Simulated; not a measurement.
# SrAl2S4 (Cccm): Ba_Sr, q = −1, part 3 of 3

Wanted: the geometry of Ba_Sr at charge −1 in SrAl2S4 (Cccm), and the states that it brings. We take a cell of 56 host atoms with 1 Sr taken out and 1 Ba put in.

Plane-wave PAW DFT, PBEsol and LDA; relaxation and single points of a defect supercell at fixed charge in a uniform background.

So far. Step 3 (Single point on the relaxed structure): Under PBEsol at the zone centre alone, the highest filled state is spin up, spread over 38 of 56 atoms, and the lowest empty one, 0.15 eV above it, is spin down, spread over 41 of 56 atoms.

## (5) A variation

Level of this step: plane-wave DFT, PBEsol; single point of a charged defect supercell on the structure relaxed with PBEsol, settings changed.

A result that moves with a numerical setting isn't converged in it, so settings are changed against the first run's last step.

qm1_M1.try0/input.yaml

```yaml
crystal:
  lattice:
    - [0.0, 10.36681651, 10.41477529]
    - [5.9170856, 0.0, 10.41477529]
    - [5.9170856, 10.36681651, 0.0]
  atoms:
    - { symbol: Sr, position: [0.37444142, 0.87504093, 0.1250471] }
    - { symbol: Sr, position: [0.37457772, 0.87525522, 0.62488373] }
    - { symbol: Ba, position: [0.87467703, 0.37525663, 0.12478421] }
[... 11 atom lines left out ...]
    - { symbol: Al, position: [0.87962085, 0.11646075, 0.38280276] }
[... 4 atom lines left out ...]
    - { symbol: Al, position: [0.87045814, 0.63325302, 0.86597814] }
    - { symbol: Al, position: [0.13257799, 0.37111458, 0.12985401] }
[... 5 atom lines left out ...]
    - { symbol: S, position: [0.8191669, 0.17316431, 0.0924043] }
[... 3 atom lines left out ...]
    - { symbol: S, position: [0.67245265, 0.31981058, 0.41487668] }
[... 3 atom lines left out ...]
    - { symbol: S, position: [0.8422399, 0.66527542, 0.06932346] }
[... 2 atom lines left out ...]
    - { symbol: S, position: [0.16467188, 0.3428918, 0.92265367] }
[... 4 atom lines left out ...]
    - { symbol: S, position: [0.92175714, 0.41636479, 0.33368937] }
    - { symbol: S, position: [0.91562308, 0.42245809, 0.8277717] }
    - { symbol: S, position: [0.08347906, 0.07824786, 0.17206772] }
[... 1 atom line left out ...]
    - { symbol: S, position: [0.57760763, 0.58411604, 0.16592603] }
[... 8 atom lines left out ...]
    - { symbol: S, position: [0.91708366, 0.91719277, 0.83057575] }
  host:
    repeats: [1, 1, 1]
    atoms:
      - { symbol: Sr, position: [0.375, 0.875, 0.125] }
      - { symbol: Sr, position: [0.375, 0.875, 0.625] }
      # ... 54 more atoms of the perfect host
total_charge: -1
basis:
  ecutwfc: 420
  xc_grid: 2
hamiltonian:
  xc: pbesol
kpoints:
  mp_grid: { grid: [1, 1, 1] }
magnetization:
  spin_polarized: true
  initial_magnetization: 1
  spin_locking: { lock_magnetization: hard }
scf:
  occupations: { method: methfessel_paxton, width: 0.15 }
  max_iter: 60
output:
  forces: true
  eigenvalues: true
  charged_corrections:
    epsilon: [5.15, 4.65, 4.64]
    static_epsilon: [9.32, 8.46, 7.92]
    defect_position: [0.875, 0.375, 0.125]
```

Started as:

```sh
> dft run input.yaml --threads 4 --pin off --max-ram 6594MiB --backend cpu --events-out ev --progress --plain --runs-dir out
```

Numbers of over 12 decimals in the logs are rounded to 6 here.

Output:

```text
[...]
Crystal: 56 atoms, lattice volume = 1277.713 Å³
Basis set: ecut = 420 eV, 24919 PW (Γ), exchange–correlation on 200×162×160 points (8 copies of the dense FFT grid, shifted against one another)
Bands: 217, of which v1, the nominal top of the filled ones, is band 161 counted from 1 (160 counted from 0)
Symmetry: 1 space group operations
[...]
k-points: 1
[...]
Starting moments: Σ|m| = 1 μB on 56 of 56 sites
[...]
SCF iter   1: F=—  HF=-67103.010214 eV  |F-HF|=—  |Δ(HF+E_count)|=         —  Δρ=1.80e-2 (↑1.80e-2 ↓1.80e-2)  dr2=2.97e1  dr2_m=1.75e-2  M=1.000 μB ∫|m|=1.007 μB  β_m=0.30  ethr=3.10e-3  ⟨swp⟩=12.0  Hψ=2822  notcnv=0
[...]
SCF iter  12: F=-67091.816510 eV  HF=-67091.816510 eV  |F-HF|=6.50e-9  |Δ(HF+E_count)|=   1.09e-7  S|Δr|=    0.00e0  Δρ=5.88e-7 (↑5.88e-7 ↓4.30e-7)  dr2=4.26e-8  dr2_m=2.25e-10  M=1.000 μB ∫|m|=1.110 μB  ethr=3.12e-11  ⟨swp⟩=16.5  Hψ=3463  notcnv=0
SCF 1 converged in 12 iterations: F = -67091.816510 eV  dr2 = 4.26e-8
[...]
this state was not tested for a lower state beside it, because cold or Methfessel-Paxton smearing, or corrected tetrahedra, fill the levels in a way that the test cannot read (fill_not_monotonic; see scf.lower_state_search)
SCF converged after 12 iterations
Magnetization: 1.0000 μB (161.0000 up, 160.0000 down)
Absolute magnetization: 1.1112 μB (∫|ρ↑−ρ↓|, with the PAW one-centre terms)
[...]
Per-site moments (μB) at R_I (Å): [(0.018913, 1.266239), (0.023859, 1.265750), (0.029188, 1.301360), [... 53 left out ...]
Free energy (F): -67091.816510 eV
[...]
Internal energy: -67091.812066 eV  (E = F + TS)
E sigma→0 (E₀):  -67091.815399 eV
Entropy (-TS):   -0.004445 eV (-0.079 meV/atom)
Fermi energy:    8.223207 (↑ 8.235240, ↓ 6.378062) eV
Step filling:    the computed levels leave a gap of 0.1869 eV = 1.2 smearing widths at the electron count (spin ↑); [...]
[...]
--- Forces (eV/Å), atoms counted from 1 ---
  atom   1  Sr     0.00021232     0.00030155    -0.00083227
  atom   2  Sr    -0.00020035    -0.00037837     0.00244484
  atom   3  Ba     0.00051124     0.00074620    -0.00084555
  [... 17 atoms left out ...]
  atom  21  Al     0.00523042     0.00130989     0.00493524
  [... 5 atoms left out ...]
  atom  27  S     -0.00110339     0.00253453    -0.00108690
  [... 3 atoms left out ...]
  atom  31  S     -0.00023866    -0.00314125     0.00115630
  [... 3 atoms left out ...]
  atom  35  S      0.00169915     0.00303369     0.00065947
  [... 2 atoms left out ...]
  atom  38  S     -0.00079672    -0.00157731    -0.00062046
  [... 4 atoms left out ...]
  atom  43  S      0.00022928    -0.00005301    -0.00440539
  atom  44  S     -0.00032616    -0.00086874    -0.00337881
  atom  45  S     -0.00208573    -0.00086160     0.00358629
  [... 1 atom left out ...]
  atom  47  S      0.00108224    -0.00294313     0.00445451
  [... 9 atoms left out ...]
  max |Σ_I F_I| component: 3.92e-6 eV/Å
[...]
--- Band table (eV) ---
[...]
```

Elapsed: 20 s, on 4 threads of Arm Neoverse V2, shared host; peak memory 2 GiB; 77 s of CPU time.

The change under test: scf.occupations.method = "methfessel_paxton" (was "fixed") and scf.occupations.width = 0.15. Keys that steer the run, such as step limits, occupations and the start, can differ too, as the input shows.

The energy moves by 0.011 eV against the sound run on this structure.

## (6) A twin run

A result that moves with a numerical setting isn't converged in it, so settings are changed against the first run's last step.

qm1_M1.try1/input.yaml, as its differences from qm1_M1.try0/input.yaml of step 5:

```diff
@@ -38,4 +38,4 @@
 basis:
-  ecutwfc: 420
-  xc_grid: 2
+  ecutwfc: "18.4 Ry"
+  xc_grid: 4
 hamiltonian:
@@ -49,3 +49,3 @@
 scf:
-  occupations: { method: methfessel_paxton, width: 0.15 }
+  occupations: { method: fixed }
   max_iter: 60
```

Output:

```text
[...]
Warning: basis.ecutwfc = 250.344753 eV is below the records' recommended 420 eV, and the density's cutoff is lower with it unless basis.ecutrho_ratio is high enough to keep the records' density cutoff: compare with a run at a higher cutoff
[...]
Crystal: 56 atoms, lattice volume = 1277.713 Å³
Basis set: ecut = 250.344753 eV, 11499 PW (Γ), exchange–correlation on 320×256×256 points (64 copies of the dense FFT grid, shifted against one another)
Bands: 217, of which v1, the nominal top of the filled ones, is band 161 counted from 1 (160 counted from 0)
Symmetry: 1 space group operations
[...]
k-points: 1
[...]
Starting moments: Σ|m| = 1 μB on 56 of 56 sites
[...]
SCF iter   1: F=—  HF=-67098.451135 eV  |F-HF|=—  |Δ(HF+E_count)|=         —  Δρ=1.81e-2 (↑1.81e-2 ↓1.81e-2)  dr2=3.01e1  dr2_m=1.52e-2  M=1.000 μB ∫|m|=1.004 μB  β_m=0.30  ethr=3.10e-3  ⟨swp⟩=5.0  Hψ=1532  notcnv=0  defer=108
[...]
SCF iter  12: F=-67087.279390 eV  HF=-67087.279390 eV  |F-HF|=2.56e-9  |Δ(HF+E_count)|=   2.56e-7  Δρ=6.21e-7 (↑6.21e-7 ↓5.07e-7)  dr2=4.04e-8  dr2_m=2.26e-10  M=1.000 μB ∫|m|=1.143 μB  ethr=3.12e-11  ⟨swp⟩=16.0  Hψ=3582  notcnv=0
SCF 1 converged in 12 iterations: F = -67087.279390 eV  dr2 = 4.04e-8
[...]
SCF converged after 12 iterations
[...]
Magnetization: 1.0000 μB (161.0000 up, 160.0000 down)
Absolute magnetization: 1.1454 μB (∫|ρ↑−ρ↓|, with the PAW one-centre terms)
[...]
Per-site moments (μB) at R_I (Å): [(0.019427, 1.266239), (0.025294, 1.265750), (0.031469, 1.301360), [... 53 left out ...]
Free energy (F): -67087.279390 eV
[...]
Internal energy: -67087.279390 eV  (E = F + TS)
E sigma→0 (E₀):  -67087.279390 eV
Fermi energy:    8.166174 (↑ 8.166174, ↓ 4.469812) eV
[...]
--- Forces (eV/Å), atoms counted from 1 ---
  atom   1  Sr     0.00021539     0.00028927    -0.00183448
  atom   2  Sr    -0.00019965    -0.00037712     0.00243365
  atom   3  Ba     0.00051212     0.00073939    -0.00083866
  [... 17 atoms left out ...]
  atom  21  Al    -0.00174708     0.01003525     0.00497571
  [... 5 atoms left out ...]
  atom  27  S      0.00631543     0.01827167    -0.00283816
  [... 3 atoms left out ...]
  atom  31  S     -0.00764863    -0.01888719    -0.00061617
  [... 3 atoms left out ...]
  atom  35  S     -0.00571770     0.01877180     0.00242067
  [... 2 atoms left out ...]
  atom  38  S      0.00660630    -0.01730458     0.00113822
  [... 4 atoms left out ...]
  atom  43  S     -0.00119660     0.00186352    -0.02188592
  atom  44  S      0.00111520    -0.00276773    -0.02086249
  atom  45  S     -0.00066019     0.00106311     0.02105965
  [... 1 atom left out ...]
  atom  47  S     -0.00038557    -0.00481686     0.02193091
  [... 9 atoms left out ...]
  max |Σ_I F_I| component: 1.54e-6 eV/Å
[...]
--- Band table (eV) ---
[...]
```

Elapsed: 18 s, on 4 threads; peak memory 1.7 GiB; 70 s of CPU time.

The run converged with other settings, drawn as a test and not checked for convergence; the results below rest on the first set.

What was changed: basis.xc_grid = 4 (was 2) and basis.ecutwfc = "18.4 Ry" (was 420).

Its energy stands 4.548 eV above that of the sound run.

From the caveats of place-levels on the PBEsol run of this state at the zone centre alone, each cut to its opening words:

- charge −1 (1 μB): how wide its charge is, is not read beside other atoms or cores, and a band state would take no correction
- charge −1 (1 μB): its only k-point is the zone centre, where a defect's energies can be off by tenths of an eV or more
- charge −1 (1 μB): its displacements don't fall off away from the defect: farther atoms stand 0.024 Å off the host's places

## (7) Results

```json
{
 "charge": "−1",
 "total moment": "1.00 μB, locked in the input",
 "energy gained in the first finished relaxation of this state as set up": "1.21 eV, from the randomly displaced start",
 "largest displacement from the ideal sites (PBEsol)": "0.08 Å",
 "neighbours of Ba3 (PBEsol)": "S 3.15, S 3.15, S 3.16, S 3.16, S 3.17, S 3.17, S 3.17, S 3.17 Å",
 "move of Ba3 off its site": "0.00 Å",
 "highest filled state at the first k-point": "spin up, spread over 38 of 56 atoms",
 "lowest empty state at the first k-point": "0.15 eV above it, spin down, spread over 41 of 56 atoms"
}
```

In words: At charge −1 the cell relaxes by 1.21 eV from its start (a figure that depends in part on that start) in its first finished relaxation; after the last one (PBEsol) atoms stand up to 0.08 Å from the ideal sites; at the first k-point the highest filled state is spread over 38 of 56 atoms and the lowest empty one lies 0.15 eV above it. place-levels (PBEsol) holds charge −1 at 1 μB, and puts (0/−1) at 3.85 eV above the valence top, with a gap of 3.80 eV. The energy fell by 1.206 eV from the randomly displaced start; against the sites as typed, S38 ends farthest off, by 0.08 Å, once the mean shift is taken out. Under PBEsol the spin or a carrier reads as spread out; as far as it is, those hyperfine couplings shrink as the cell grows and aren't those of a centre alone. Under LDA at the zone centre alone, the place-levels run that reads this state adds a band-filling term of -0.04 eV, which it does where it finds carriers beyond a band edge of the host. What this leaves open: sampling at the zone centre alone can move energies of charged and open-shell states by tenths of an eV or more in cells of this size; PBEsol makes the gap too small and tends to spread out bound carriers; spin–orbit coupling, which can matter with heavy atoms, is left out.

[Logs are printed without paths, hosts, clocks, repeated set-up lines and the standing remarks that a program may print on its own settings, such as how far it seeks lower states.]

[Hosts, paths, dates, database ids (printed as entryN), source tags and the programs' standing remarks are cut or masked in the printed files.]

[A defect's name tells the site on which it was built; relaxed atoms can leave that site.]

[For some hosts the program warned that the k-mesh of the response run may be too coarse for force constants and the static dielectric constant; such warnings are not shown here.]
